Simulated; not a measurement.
# Cost against accuracy in the optics of BaPb2N2 (model structure)

Settings are changed, step by step, from a base run on BaPb2N2 (model structure). The structure is a model built here, which may or may not match a known phase.

Program: an electronic-structure code. Level of theory: DFT, PBE, plane-wave PAW, default files, scalar-relativistic, independent-particle optical response without local fields. Results are calculated unless marked as measured.

## (1) Starting point

The cell holds 5 atoms: 2 Pb, 1 Ba and 2 N. Cell: a = 3.685 Å, b = 3.685 Å, c = 35.747 Å, α = 90.0°, β = 90.0°, γ = 120.0°. All Sr replaced by Ba in a single layer of SrPb2N2. Vacuum lies along c. The height across the vacuum is the one that the program set for its solve, not the one typed.

As a file:

```
Pb Ba N
1.0
     3.68495    0.00000    0.00000
    -1.84247    3.19126    0.00000
     0.00000    0.00000   35.74710
Pb Ba N
2 1 2
Cartesian
  0.0000 0.0000 7.9169
  0.0000 2.1275 13.8905
  1.8425 1.0638 10.9037
  0.0000 0.0000 12.5850
  0.0000 2.1275 9.2224
```

## (2) Relaxation

The structure was built or cut out here, so it is relaxed before any spectrum is computed.

This step: DFT, PBE, plane-wave PAW, default files, scalar-relativistic, relaxation.

Contents of input.yaml:

```yaml
crystal:
  lattice:
    - [3.68494576, 0.0, 0.0]
    - [-1.84247289, 3.19125664, 0.0]
    - [0.0, 0.0, 21.80736046]
  atoms:
    - { symbol: Pb, position: [0.0, 0.0, 0.36303825] }
    - { symbol: Pb, position: [0.33333333, 0.66666667, 0.63696175] }
    - { symbol: Ba, position: [0.66666667, 0.33333333, 0.5] }
    - { symbol: "N", position: [0.0, 0.0, 0.57709812] }
    - { symbol: "N", position: [0.33333333, 0.66666667, 0.42290188] }
  periodic: [true, true, false]
kpoints:
  mp_grid: { grid: [8, 8, 1] }
scf:
  occupations: { method: fermi_dirac, width: 0.05 }
hamiltonian:
  xc: pbe
  pseudopotentials: { kind: paw }
output:
  forces: true
  stress: true
relax:
  f_tol: 0.02
  max_steps: 50
  cell: {}
```

The run is started by

```console
dft run input.yaml --threads 4 --pin off --max-ram 8192MiB --backend cpu --events-out ev --progress --plain --runs-dir out
```

Numbers of over 12 decimals in the logs are rounded to 6 here.

The log of the run:

```text
[...]
cell:  # Å, volume = 421.5849 Å³
    - [3.690259, 5.7818268694948946e-9, 0]
    - [-1.845129, 3.195858, 0]
    - [0, 0, 35.747097]
  atoms:
    - { symbol: Pb, position: [-6.502588392820724e-17, -3.56672814577187e-17, 0.219737] }
    - { symbol: Pb, position: [0.333333, 0.666667, 0.390308] }
    - { symbol: Ba, position: [0.666667, 0.333333, 0.305023] }
    - { symbol: N, position: [-6.430412719927202e-17, -3.934685224791663e-17, 0.355080] }
    - { symbol: N, position: [0.333333, 0.666667, 0.254965] }
[key lines of the parts left out:]
SCF converged after 7 iterations
Free energy (F): -30530.326878 eV
Fermi energy:    -3.783909 eV
P = ½ c Tr σ = 0.0027 N/m
```

Wall time 20 s (4 threads of Intel Xeon Platinum 8259CL at 2.50GHz (Skylake/Cascade Lake), shared host); peak memory 0.9 GiB.

With the open boundary the program solves in a cell lengthened to 35.7 Å along the normal; volumes below are of that cell.

Relaxation path:

```tsv
step	energy less that of the first step (eV)	largest force component (eV/Å)	volume (Å³)
1	0.0000	0.6878	420.37
2	-0.0092	0.6843	425.66
3	-0.0571	0.2463	419.19
4	-0.0661	0.0206	422.26
5	-0.0664	0.0015	421.58
6*	-0.0667	0.0015	421.58
```

Relaxation steps marked * repeat the geometry before them on a plane-wave basis chosen anew for their cell, so energy and pressure can jump there.

Forces are held to the 12 operations that the run works with; a distortion that breaks them can't arise in this run.

```tsv
cell as run	before	after	change
a (Å)	3.685	3.690	+0.1 %
b (Å)	3.685	3.690	+0.1 %
```

The atoms that moved most (Å, along periodic axes as changes of fractional coordinates times the final cell, across vacuum about the mean position):

```tsv
atom	dx	dy	dz	length
N5	0.000	0.000	-0.108	0.108
N4	0.000	0.000	0.108	0.108
Pb2	0.000	0.000	0.062	0.062
Pb1	0.000	0.000	-0.062	0.062
```

Final coordinates:

```xyz
5
Lattice="3.6903 0.0000 0.0000 -1.8451 3.1959 0.0000 0.0000 0.0000 35.7471" Properties=species:S:1:pos:R:3
Pb    0.0000    0.0000    7.8550
Pb    0.0000    2.1306   13.9524
Ba    1.8451    1.0653   10.9037
N     0.0000    0.0000   12.6931
N     0.0000    2.1306    9.1143
```

The relaxation ends with a largest force component of 0.0015 eV/Å.

## (3) Spectrum

With the density converged, the vertical transitions are summed over the zone.

This step: DFT, PBE, plane-wave PAW, default files, scalar-relativistic, independent-particle optical response without local fields.

Contents of input.yaml:

```yaml
crystal:
  lattice:
    - [3.6902586668, 5.8e-09, 0.0]
    - [-1.8451293384, 3.1958577491, 0.0]
    - [0.0, 0.0, 21.1]
  atoms:
    - { symbol: Pb, position: [0.0, 0.0, 0.3555115901] }
    - { symbol: Pb, position: [0.3333333333, 0.6666666667, 0.6444884099] }
    - { symbol: Ba, position: [0.6666666667, 0.3333333333, 0.5] }
    - { symbol: "N", position: [0.0, 0.0, 0.5848064357] }
    - { symbol: "N", position: [0.3333333333, 0.6666666667, 0.4151935643] }
kpoints:
  mp_grid: { grid: [8, 8, 1] }
scf:
  occupations: { method: fixed }
hamiltonian:
  xc: pbe
  pseudopotentials: { kind: paw }
output:
  optics:
    e_range: [0, 15]
    de: 0.05
    sigma: 0.05
    nscf_kmesh: { grid: [12, 12, 1] }
    bands: { spectra_wanted_up_to: 15 }
```

The log of the run:

```text
[...]
Crystal: 5 atoms, lattice volume = 248.844 Å³
Basis set: ecut = 420 eV, 4895 PW (Γ)
Bands: 29, of which v1, the nominal top of the filled ones, is band 24 counted from 1 (23 counted from 0)
[...]
k-points: 10 of 64
[...]
SCF 1 converged in 10 iterations: F = -30530.326845 eV  dr2 = 2.26e-12
[...]
SCF converged after 10 iterations
Free energy (F): -30530.326845 eV
[...]
Fermi energy:    1.776605 eV
[...]
(head of the table of spectra)
# eps_inf(xx yy zz) = 5.765050 5.765050 4.158076
# eps_inf_bands = all
# eps_inf_summed_bands(xx yy zz) = 5.697840 5.697840 4.090890
# eps_inf_completed(xx yy zz) = 5.765050 5.765050 4.158076
# k_sum = mesh_cells
# eps2_relative_error = 0.0012
# eps_inf_relative_error = 0.0038
# f_sum_n_eff(xx yy zz) = 31.911058 31.911058 31.928947 of n_electrons = 48.000000
# f_sum_n_eff_momentum_only(xx yy zz) = 25.341972 25.341972 25.401417
# n_bands = 87
# n_bands_set_by = photon_energy
# valid_up_to_ev = 19.938358
# evaluated_top_ev = 49.000000
# all_electron_strengths = true
# band_completion = completed
# lanczos_steps = 8
# wanted_up_to_ev = 15.000000
# change_inside_cells = 0.0010 (estimated)
```

Elapsed: 28 s, on 4 threads; peak memory 1.4 GiB; 1.7 min of CPU time.

This step gave:

| Property | Result |
| --- | --- |
| static polarisability along x | 8.001 Å |
| onset (0.5 % absorbance, or the direct gap if higher) | 1.703 eV |
| strongest absorbance peak | 3.942 eV |
| peak absorbance | 29.44 % |
| least direct gap on the mesh | 1.246 eV |
| bands summed | 87 |
| spectra valid up to | 19.94 eV |
| program's estimate of the k-sum error in Im epsilon | 0.12 % |
| electrons in the f-sum | 31.91 |

The absorbance of the free sheet, E ∥ x or y has structure finer than the step of the table below, so its rows give means over 0.25 eV, whole bins alone (the curve runs from 0 to 15 eV). Peaks (eV: height): 3.150: 27.4, 3.950: 29.4, 4.500: 23.5, 6.050: 24.9, 9.300: 12.6, 14.300: 14.5.

The absorbance of the free sheet, E ∥ x or y by photon energy; means over each step:

photon energy (eV), absorbance of the free sheet, E ∥ x or y (%) and a bar:
```
     1.25        0.0 
     1.50        0.0 
     1.75        2.2 ##
     2.00        4.5 #####
     2.25        4.0 #####
     2.50        7.0 ########
     2.75       19.2 ######################
     3.00       25.6 #############################
     3.25       26.3 ##############################
     3.50       17.4 ####################
     3.75       17.1 ####################
     4.00       25.1 #############################
     4.25       16.7 ###################
     4.50       20.9 ########################
     4.75       16.9 ###################
     5.00       15.8 ##################
     5.25       14.5 #################
     5.50       14.3 ################
     5.75       16.5 ###################
     6.00       22.4 ##########################
     6.25       15.6 ##################
     6.50       10.9 ############
     6.75        9.6 ###########
     7.00        9.2 ##########
     7.25        7.6 #########
     7.50        6.8 ########
     7.75        7.8 #########
     8.00        6.4 #######
     8.25        5.5 ######
     8.50        6.9 ########
     8.75        9.5 ###########
     9.00        8.3 #########
     9.25       10.0 ###########
     9.50        9.4 ###########
     9.75        8.1 #########
    10.00        6.9 ########
    10.25        5.0 ######
    10.50        5.4 ######
    10.75        5.4 ######
    11.00        5.3 ######
    11.25        4.8 ######
    11.50        4.2 #####
    11.75        4.3 #####
    12.00        5.1 ######
    12.25        5.2 ######
    12.50        6.2 #######
    12.75        6.6 ########
    13.00        6.8 ########
    13.25        6.2 #######
    13.50        6.2 #######
    13.75        8.9 ##########
    14.00       10.2 ############
    14.25       12.7 ##############
    14.50       12.4 ##############
    14.75        7.1 ########
```

## (4) Settings drawn wide

A setting or two is moved away from the usual value to see whether the spectrum cares.

input.yaml, the sections that differ from step 3:

```yaml
crystal:
  lattice:
    - [3.6902586668, 5.8e-09, 0.0]
    - [-1.8451293384, 3.1958577491, 0.0]
    - [0.0, 0.0, 21.1]
  atoms:
    - { symbol: Pb, position: [0.0, 0.0, 0.3555115901], spin: -0.5 }
    - { symbol: Pb, position: [0.3333333333, 0.6666666667, 0.6444884099], spin: -2.0 }
    - { symbol: Ba, position: [0.6666666667, 0.3333333333, 0.5], spin: 2.0 }
    - { symbol: "N", position: [0.0, 0.0, 0.5848064357], spin: -1.0 }
    - { symbol: "N", position: [0.3333333333, 0.6666666667, 0.4151935643], spin: -4.0 }
scf:
  occupations: { method: tetrahedron_uncorrected }
  mixing: { preconditioner: none }
magnetization:
  spin_polarized: true
# kpoints, hamiltonian, output: as in step 3
```

The log of the run:

```text
[...]
Crystal: 5 atoms, lattice volume = 248.844 Å³
Basis set: ecut = 420 eV, 4895 PW (Γ)
Bands: 35, of which v1, the nominal top of the filled ones, is band 24 counted from 1 (23 counted from 0)
[...]
k-points: 10 of 64 (time reversal used)
[...]
SCF 1 converged in 26 iterations: F = -30530.326845 eV  dr2 = 1.27e-12
[...]
SCF converged after 26 iterations
Magnetization: 0.0000 μB (24.0000 up, 24.0000 down)
[...]
Free energy (F): -30530.326845 eV
[...]
Fermi energy:    1.776605 eV
[...]
(head of the table of spectra)
# eps_inf(xx yy zz) = 5.765049 5.765049 4.158075
# eps_inf_bands = all
# eps_inf_summed_bands(xx yy zz) = 5.697839 5.697839 4.090889
# eps_inf_completed(xx yy zz) = 5.765049 5.765049 4.158075
# k_sum = mesh_cells
# eps2_relative_error = 0.0012
# eps_inf_relative_error = 0.0038
# f_sum_n_eff(xx yy zz) = 31.911070 31.911070 31.928960 of n_electrons = 48.000000
# f_sum_n_eff_momentum_only(xx yy zz) = 25.341976 25.341976 25.401414
# n_bands = 87
# n_bands_set_by = photon_energy
# valid_up_to_ev = 19.938358
# evaluated_top_ev = 49.000000
# all_electron_strengths = true
# band_completion = completed
# lanczos_steps = 8
# wanted_up_to_ev = 15.000000
# change_inside_cells = 0.0010 (estimated)
```

Elapsed: 76 s, on 4 threads; peak memory 1.8 GiB.

The absorbance of the free sheet has structure finer than the step of the table below, so its rows give means over 0.25 eV, whole bins alone (the curve runs from 0 to 15 eV). Peaks (eV: height): base run 3.150: 27.4, 3.950: 29.4, 4.500: 23.5, 6.050: 24.9, 9.300: 12.6, 14.300: 14.5; settings drawn wide 3.150: 27.4, 3.950: 29.4, 4.500: 23.5, 6.050: 24.9, 9.300: 12.6, 14.300: 14.5.

The runs together. The absorbance of the free sheet by photon energy; means over each step:

```tsv
photon energy (eV)	base run (%)	settings drawn wide (%)
1.25	9.4e-4	9.4e-4
1.50	0.0312	0.0312
1.75	2.17	2.17
2.00	4.54	4.54
2.25	4.04	4.04
2.50	6.95	6.95
2.75	19.2	19.2
3.00	25.6	25.6
3.25	26.3	26.3
3.50	17.4	17.4
3.75	17.1	17.1
4.00	25.1	25.1
4.25	16.7	16.7
4.50	20.9	20.9
4.75	16.9	16.9
5.00	15.8	15.8
5.25	14.5	14.5
5.50	14.3	14.3
5.75	16.5	16.5
6.00	22.4	22.4
6.25	15.6	15.6
6.50	10.9	10.9
6.75	9.60	9.60
7.00	9.15	9.15
7.25	7.56	7.56
7.50	6.79	6.79
7.75	7.82	7.82
8.00	6.41	6.41
8.25	5.52	5.52
8.50	6.87	6.87
8.75	9.48	9.48
9.00	8.27	8.27
9.25	9.97	9.97
9.50	9.39	9.39
9.75	8.13	8.13
10.00	6.95	6.95
10.25	5.04	5.04
10.50	5.38	5.38
10.75	5.38	5.38
11.00	5.30	5.30
11.25	4.82	4.82
11.50	4.24	4.24
11.75	4.34	4.34
12.00	5.13	5.13
12.25	5.15	5.15
12.50	6.16	6.16
12.75	6.58	6.58
13.00	6.77	6.77
13.25	6.15	6.15
13.50	6.22	6.22
13.75	8.91	8.91
14.00	10.2	10.2
14.25	12.7	12.7
14.50	12.4	12.4
14.75	7.08	7.08
```

The static polarisability stays at 8.00 Å, the least direct gap stays at 1.25 eV, the onset stays at 1.70 eV and the strongest peak stays at 3.94 eV, at 2.7 times the base run's time.

## (5) Open boundary along the normal

Images of the sheet along the normal can still act on each other, so their distance or their coupling is changed.

input.yaml, the sections that differ from step 4:

```yaml
crystal:
  lattice:
    - [3.6902586668, 5.8e-09, 0.0]
    - [-1.8451293384, 3.1958577491, 0.0]
    - [0.0, 0.0, 21.1]
  atoms:
    - { symbol: Pb, position: [0.0, 0.0, 0.3555115901] }
    - { symbol: Pb, position: [0.3333333333, 0.6666666667, 0.6444884099] }
    - { symbol: Ba, position: [0.6666666667, 0.3333333333, 0.5] }
    - { symbol: "N", position: [0.0, 0.0, 0.5848064357] }
    - { symbol: "N", position: [0.3333333333, 0.6666666667, 0.4151935643] }
  periodic: [true, true, false]
scf:
  occupations: { method: fixed }
# kpoints, hamiltonian, output: as in step 4
# magnetization: removed
```

The log of the run:

```text
[...]
Crystal: 5 atoms, lattice volume = 424.506 Å³
Basis set: ecut = 420 eV, 8305 PW (Γ)
Bands: 29, of which v1, the nominal top of the filled ones, is band 24 counted from 1 (23 counted from 0)
[...]
k-points: 10 of 64
[...]
SCF 1 converged in 11 iterations: F = -30530.326923 eV  dr2 = 6.92e-12
[...]
SCF converged after 11 iterations
Free energy (F): -30530.326923 eV
[...]
Fermi energy:    -4.439082 eV
[...]
(head of the table of spectra)
# eps_inf(xx yy zz) = 3.793124 3.793124 2.851172
# eps_inf_bands = all
# eps_inf_summed_bands(xx yy zz) = 3.756941 3.756941 2.814997
# eps_inf_completed(xx yy zz) = 3.793124 3.793124 2.851172
# k_sum = mesh_cells
# eps2_relative_error = 0.0011
# eps_inf_relative_error = 0.0039
# f_sum_n_eff(xx yy zz) = 32.992301 32.992301 32.982909 of n_electrons = 48.000000
# f_sum_n_eff_momentum_only(xx yy zz) = 25.881137 25.881137 25.957421
# n_bands = 110
# n_bands_set_by = photon_energy
# valid_up_to_ev = 21.278234
# evaluated_top_ev = 49.450000
# all_electron_strengths = true
# band_completion = completed
# lanczos_steps = 7
# wanted_up_to_ev = 15.000000
# change_inside_cells = 0.0004 (estimated)
```

The job ended after 53 s (4 threads; peak memory 1.7 GiB).

This step gave:

| Property | Result |
| --- | --- |
| bands summed | 110 |
| spectra valid up to | 21.28 eV |
| program's estimate of the k-sum error in Im epsilon | 0.11 % |
| electrons in the f-sum | 32.99 |

The absorbance of the free sheet has structure finer than the step of the table below, so its rows give means over 0.5 eV, whole bins alone (the curve runs from 0 to 15 eV). Peaks (eV: height): base run 3.15: 27.4, 3.95: 29.4, 4.50: 23.5, 6.05: 24.9, 9.30: 12.6, 14.30: 14.5; open boundary along the normal 3.15: 27.4, 3.95: 29.4, 4.50: 23.4, 6.05: 23.5, 9.30: 13.2, 14.40: 14.1.

The runs together. The absorbance of the free sheet by photon energy; means over each step:

```tsv
photon energy (eV)	base run (%)	open boundary along the normal (%)
1.0	0	0
1.5	0.156	0.156
2.0	4.19	4.19
2.5	8.85	8.85
3.0	24.9	24.9
3.5	18.9	18.9
4.0	21.8	21.8
4.5	18.7	18.7
5.0	15.9	16.0
5.5	14.3	14.2
6.0	20.2	20.1
6.5	10.9	11.2
7.0	9.04	9.19
7.5	7.14	7.03
8.0	6.47	6.47
8.5	7.01	7.10
9.0	8.79	8.56
9.5	9.88	10.1
10.0	6.58	6.48
10.5	5.09	5.19
11.0	5.39	5.33
11.5	4.34	4.35
12.0	5.02	4.93
12.5	6.06	6.10
13.0	6.52	6.32
13.5	6.41	6.58
14.0	10.6	10.7
14.5	11.6	11.5
```

The static polarisability stays at 8.00 Å, the least direct gap stays at 1.25 eV, the onset stays at 1.70 eV and the strongest peak stays at 3.94 eV, at 1.9 times the base run's time.

## (6) One more variant

In this try the input is made faulty on purpose, to show what that does.

Changes to input.yaml since step 5:

```diff
@@ -11,3 +11,2 @@
     - { symbol: "N", position: [0.3333333333, 0.6666666667, 0.4151935643] }
-  periodic: [true, true, false]
 kpoints:
@@ -16,2 +15,3 @@
   occupations: { method: fixed }
+  max_iter: 60
 hamiltonian:
@@ -23,3 +23,3 @@
     de: 0.05
-    sigma: 0.05
+    sigma: 1.5
     nscf_kmesh: { grid: [12, 12, 1] }
```

The log of the run:

```text
[...]
Crystal: 5 atoms, lattice volume = 248.844 Å³
Basis set: ecut = 420 eV, 4895 PW (Γ)
Bands: 29, of which v1, the nominal top of the filled ones, is band 24 counted from 1 (23 counted from 0)
Symmetry: 12 space group operations
[...]
k-points: 10 of 64
[...]
SCF iter   1: F=—  HF=-30530.330536 eV  |F-HF|=—  |Δ(HF+E_count)|=         —  Δρ=3.28e-3  dr2=3.51e-2  ethr=1.77e-3  ⟨swp⟩=5.1  Hψ=1291  notcnv=0  defer=30
[...]
SCF iter  10: F=-30530.326845 eV  HF=-30530.326845 eV  |F-HF|=7.28e-12  |Δ(HF+E_count)|=  1.09e-11  Δρ=2.43e-8  dr2=2.26e-12  ethr=1.00e-12  ⟨swp⟩=12.3  Hψ=1594  notcnv=0
SCF 1 converged in 10 iterations: F = -30530.326845 eV  dr2 = 2.26e-12
[...]
NSCF: frozen V_eff on 19 k-points
[...]
output.optics: what the bands over the 112 summed would add to eps1, eps2 and the energy-loss function is held between a lower and an upper bound (6 Lanczos steps). eps1, eps2 and their loss function (loss_summed_bands) are given on every row as the summed bands alone make them. Along an axis, on a row where the two bounds hold the loss function to about 1 % of the greater of itself and 0.5 % of |1/eps|, its cell (loss_completed) is given, with the completed eps1 and eps2 that it is formed of (a cell that is left empty reads nan in the table and null in the record). The two bounds hold it so along every axis on all 301 rows up to 15.000 eV. [rest of the remark cut]
SCF converged after 10 iterations
Free energy (F): -30530.326845 eV
[...]
Internal energy: -30530.326845 eV  (E = F + TS)
E sigma→0 (E₀):  -30530.326845 eV
Fermi energy:    1.776605 eV
[...]
--- Band table (eV; the first three rows and the last of 10) ---
  k-point 0: bands = [... 20 lower, 0.8385, 1.2771, 1.2771, 1.7766, 3.0221, 3.6055, 5.2691, 5.9410, ... 1 higher]
  k-point 1: bands = [... 20 lower, 0.7733, 1.1545, 1.2087, 1.7220, 3.6503, 3.8757, 5.3962, 5.9927, ... 1 higher]
  k-point 2: bands = [... 20 lower, 0.5238, 0.9425, 1.0166, 1.6587, 4.1162, 4.6061, 5.0877, 5.5747, ... 1 higher]
  k-point 9: bands = [... 20 lower, -0.2297, 0.4399, 0.9404, 1.1347, 4.4243, 4.4562, 5.3239, 5.7336, ... 1 higher]
```

The job ended after 27 s (4 threads; peak memory 1.4 GiB).

In the SCF lines HF is the Harris–Foulkes energy and dr2 the Hartree energy of the density residual, in eV; the loop may stop once dr2 is under the threshold and the program's other checks hold. Hψ counts applications of the Hamiltonian.

The run finished. A setting was moved off its sound value on purpose, so it serves as a test and not as the result.

The fault put into the input: lines several electronvolts wide (output.optics.sigma = 1.5).

The base run's input doesn't have this fault.

The static polarisability goes from 8.00 to 9.08 Å, the least direct gap stays at 1.25 eV and the strongest peak goes from 3.94 to 4.31 eV, at about the same cost. The lines are 1.5 eV wide here and 0.05 eV there, which moves peaks by itself.

The absorbance of the free sheet has structure finer than the step of the table below, so its rows give means over 0.5 eV, whole bins alone (the curve runs from 0 to 15 eV). Peaks (eV: height): sound run 3.15: 27.4, 3.95: 29.4, 4.50: 23.5, 6.05: 24.9, 9.30: 12.6, 14.30: 14.5; this run 4.30: 19.3.

The runs together. Absorbance of the free sheet against photon energy; means over each step:

```tsv
photon energy (eV)	sound run (%)	this run (%)
0.5	0	0.225
1.0	0	1.05
1.5	0.156	2.95
2.0	4.19	6.18
2.5	8.85	10.3
3.0	24.9	14.5
3.5	18.9	17.5
4.0	21.8	19.0
4.5	18.7	19.2
5.0	15.9	18.5
5.5	14.3	17.2
6.0	20.2	15.6
6.5	10.9	13.8
7.0	9.04	11.9
7.5	7.14	10.2
8.0	6.47	8.95
8.5	7.01	8.26
9.0	8.79	7.90
9.5	9.88	7.56
10.0	6.58	7.08
10.5	5.09	6.49
11.0	5.39	5.97
11.5	4.34	5.72
12.0	5.02	5.82
12.5	6.06	6.28
13.0	6.52	7.03
13.5	6.41	7.90
14.0	10.6	8.72
14.5	11.6	9.30
```

(Continued in part 2 of 2.)

[Logs are printed without paths, hosts, clocks, repeated set-up lines and the standing remarks that a program may print on its own settings, such as how far it seeks lower states.]

[Hosts, paths, dates, database ids (printed as entryN), source tags and the programs' standing remarks are cut or masked in the printed files.]
